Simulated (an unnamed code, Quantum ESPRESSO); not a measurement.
# Simulated XPS, UPS and emission spectra of MoSi2, part 3 of 3

Wanted: projected DOS of MoSi2, weighted into photoemission and X-ray emission spectra, at several levels of theory.

The unnamed code and Quantum ESPRESSO 7.5; DFT, PBE, plane-wave PAW, default files, scalar-relativistic (the session's first sound run).

So far, pressure (GPa): step 2 (the base run, PBE) 2.24; step 3 (with spin–orbit coupling, PBE spin-orbit) 2.24; step 4 (with PBEsol) -2.74; step 5 (the same cell in Quantum ESPRESSO) 1.95.

The database entry behind the starting cell is an old determination (1927), so it need not match the best structure at ambient conditions.

### Step 8. Quantum ESPRESSO: bands

The bands are solved at chosen points on the fixed potential.

The input, bands.in:

```
&control
  calculation = 'bands'
  prefix = 'pes'
  outdir = './tmp'
  pseudo_dir = './pp'
  verbosity = 'high'
/
&system
  ibrav = 0
  nat = 3
  ntyp = 2
  ecutwfc = 40.0
  ecutrho = 200.0
  occupations = 'smearing'
  nbnd = 21
  smearing = 'fd'
  degauss = 0.00367
/
&electrons
  conv_thr = 3e-09
  mixing_beta = 0.5
  electron_maxstep = 120
  diago_full_acc = .true.
/
ATOMIC_SPECIES
Mo 95.9500 mo_pbe_v1.uspp.F.UPF
Si 28.0850 si_pbe_v1.uspp.F.UPF
CELL_PARAMETERS angstrom
 -1.600000000 1.600000000 3.930500000
 1.600000000 -1.600000000 3.930500000
 1.600000000 1.600000000 -3.930500000
ATOMIC_POSITIONS crystal
Mo 0.000000000 0.000000000 0.000000000
Si 0.667000000 0.667000000 0.000000000
Si 0.333000000 0.333000000 0.000000000
K_POINTS crystal
94
 0.00000000 0.00000000 0.00000000 1
 0.00000000 0.00000000 0.05000000 1
 0.00000000 0.00000000 0.10000000 1
 0.00000000 0.00000000 0.15000000 1
 0.00000000 0.00000000 0.20000000 1
 0.00000000 0.00000000 0.25000000 1
 ! [... 86 more points ...]
 0.50000000 0.50000000 -0.45828540 1
 0.50000000 0.50000000 -0.50000000 1
```

Started as:

```sh
> OMP_NUM_THREADS=1 mpirun -n 2 pw.x -nk 2 -in bands.in > bands.out
```

The electronic bands at the labelled points (eV, zero at the Fermi level; # counts the bands kept):

```
     point     #4     #5     #6     #7     #8    #9   #10   #11
         Γ  -3.01  -2.65  -2.65   0.42   3.08  3.12  3.64  3.64
   halfway  -5.22  -2.68  -2.39  -1.71   2.83  3.33  3.60  3.73
         X  -5.27  -4.49  -3.05  -1.13   2.33  2.72  3.01  3.25
   halfway  -5.90  -3.56  -2.73  -1.41   1.21  2.33  3.48  3.96
         P  -6.25  -2.78  -2.05  -2.05   0.23  2.33  4.00  4.00
   halfway  -3.74  -3.16  -1.88  -1.81   0.39  2.18  3.32  4.00
         N  -4.47  -2.60  -2.50  -0.51   2.27  3.03  4.04  4.26
   halfway  -3.35  -2.20  -2.03  -1.22   1.57  2.21  4.10  4.34
         Γ  -3.01  -2.65  -2.65   0.42   3.08  3.12  3.64  3.64
   halfway  -2.21  -2.10  -2.10   0.49   1.71  1.71  1.96  4.24
         M  -2.27  -0.58  -0.58  -0.52  -0.52  0.56  4.62  5.16
   halfway  -2.58  -1.55  -1.40  -0.41   0.05  1.63  4.53  5.63
         S  -2.77  -2.40  -2.32  -0.41   1.51  3.08  3.56  4.51
jump to S0  -2.77  -2.40  -2.32  -0.41   1.51  3.08  3.56  4.51
   halfway  -3.42  -2.34  -1.84  -1.66   1.70  2.20  3.90  4.65
         Γ  -3.01  -2.65  -2.65   0.42   3.08  3.12  3.64  3.64
 jump to X  -5.27  -4.49  -3.05  -1.13   2.33  2.72  3.01  3.25
   halfway  -4.78  -4.48  -3.02  -1.31   2.16  2.48  2.69  3.89
         R  -4.49  -3.88  -2.93  -1.71   1.79  1.95  2.58  4.71
 jump to G  -4.49  -3.88  -2.93  -1.71   1.79  1.95  2.58  4.71
   halfway  -4.46  -1.73  -1.68  -0.76   0.03  1.50  3.61  5.87
         M  -2.27  -0.58  -0.58  -0.52  -0.52  0.56  4.62  5.16
```

Of the bands kept, 2 cross the Fermi level on this path.

### Step 9. The programs side by side

Each program ran the same cell and functional with its own potentials and basis. Levels are from each run's zero of energy.

```
quantity  unnamed  QE
```

### Step 10. Other settings

This step: DFT, PBE, plane-wave PAW, default files, scalar-relativistic; changed: kpoints.mp_grid.grid = [5, 5, 5] (unnamed code).

Other settings are tried.

The input, input.yaml:

```yaml
crystal:
  lattice:
    - [-1.6, 1.6, 3.9305]
    - [1.6, -1.6, 3.9305]
    - [1.6, 1.6, -3.9305]
  atoms:
    - { symbol: Mo, position: [0.0, 0.0, 0.0] }
    - { symbol: Si, position: [0.667, 0.667, 0.0] }
    - { symbol: Si, position: [0.333, 0.333, 0.0] }
kpoints:
  mp_grid: { grid: [5, 5, 5] }
scf:
  occupations: { method: fermi_dirac, width: 0.05 }
  n_extra_bands: 10
hamiltonian:
  xc: pbe
  pseudopotentials: { kind: paw }
output:
  forces: true
  stress: true
  dos:
    projected: true
    de: 0.05
    e_range: [-36, 12]
    nscf_kmesh: { grid: [28, 28, 28] }
```

Started as:

```sh
> dft run input.yaml --threads 2 --pin off --max-ram 6144MiB --backend cpu --events-out ev --progress --plain --runs-dir out
```

The job ended after 20 s (2 threads; peak memory 0.82 GiB; 39 s of CPU time).

Residual by cycle:

cycle, log10 residual and a bar from the least value:
```
        1       -2.0 ##############################
        2       -3.1 ##########################
        3       -4.1 ######################
        4       -5.9 ###############
        5       -8.3 ######
        6      -10.0
```

The run finished with changed settings (kpoints.mp_grid.grid = [5, 5, 5]); it serves as a test.

The two runs compared:

```
                               quantity   this run  sound run  difference
                       free energy (eV)    -6229.1    -6229.1     0.00964
           energy at zero smearing (eV)    -6229.1    -6229.1      0.0101
                  smearing term TS (eV)  0.0031772  0.0023147      8.6e-4
                      Fermi energy (eV)     16.183     15.976       0.208
                 gap by band count (eV)   -0.45678    -1.0392       0.582
                         pressure (GPa)     2.2309     2.2361    -0.00515
DOS at the Fermi level (states/eV/cell)      0.258     0.2584     -4.0e-4
```

The two runs differ clearly in the gap by band count: -0.457 eV against -1.04 eV.

### Step 11. Outcome

| Item | Value |
| --- | --- |
| least gap on the mesh and the path | under 0.05 eV or none |
| strongest listed peak within 13 eV of the zero, at 1486.7 eV | 2.2 eV binding, mostly Mo 4d |
| strongest listed peak within 13 eV of the zero, at 21.2 eV | 2.2 eV binding, mostly Mo 4d |
| Mo 4d centre of the filled part | -3.30 eV (5.7 states an atom) |
| PBE (33 s on 2 threads) | no clear gap, highest Al Kα peak within 13 eV at 2.2 eV (Mo 4d) |
| spin–orbit (5.5 min on 2 threads) | no clear gap, highest Al Kα peak within 13 eV at 2.3 eV (Mo 4d) |
| PBEsol (28 s on 2 threads) | no clear gap, highest Al Kα peak within 13 eV at 2.3 eV (Mo 4d) |
| qe | no clear gap, highest Al Kα peak within 13 eV at 2.3 eV (Mo 4d) |

**Reading.** MoSi2 is without a gap at the base level, and its valence spectrum changes with photon energy as the shells' cross sections do. At 21.2 eV the valence spectrum has its highest listed peaks within 10.8 eV at 0.6 eV (Mo 4d), 2.2 eV (Mo 4d) and 3.6 eV (Mo 4d). At 1486.7 eV the valence spectrum has its highest listed peaks within 13 eV at 0.6 eV (Mo 4d), 2.2 eV (Mo 4d) and 3.6 eV (Mo 4d), and the deeper Mo 4p line at 34.9 eV is higher still (without the spin–orbit splitting that a measurement shows). The shell named is the one with most of the intensity, cross sections included, not always the one with most states there. At 21.2 eV the area is led by Mo 4d (97 %), at 5414.7 eV by Mo 4p (86 %), a shell that the model's window at 21.2 eV leaves out. Kohn–Sham levels aren't quasiparticle energies, so peak positions are approximate. Each run has its own recipe for the spectra (widths, photon energies, in some runs the light), so peak heights and places can differ between runs for that reason too.

[Logs are printed without paths, hosts, clocks, repeated set-up lines and the standing remarks that a program may print on its own settings, such as how far it seeks lower states.]

[Hosts, paths, dates, database ids (printed as entryN), source tags and the programs' standing remarks are cut or masked in the printed files.]

[Maps of the electrostatic potential energy from the unnamed code leave out the sawtooth potential of an applied field or a dipole correction, so their vacuum need not be flat; work functions include it.]

[Peak lists hold at most the 14 tallest peaks of each spectrum; further lines can be left out.]
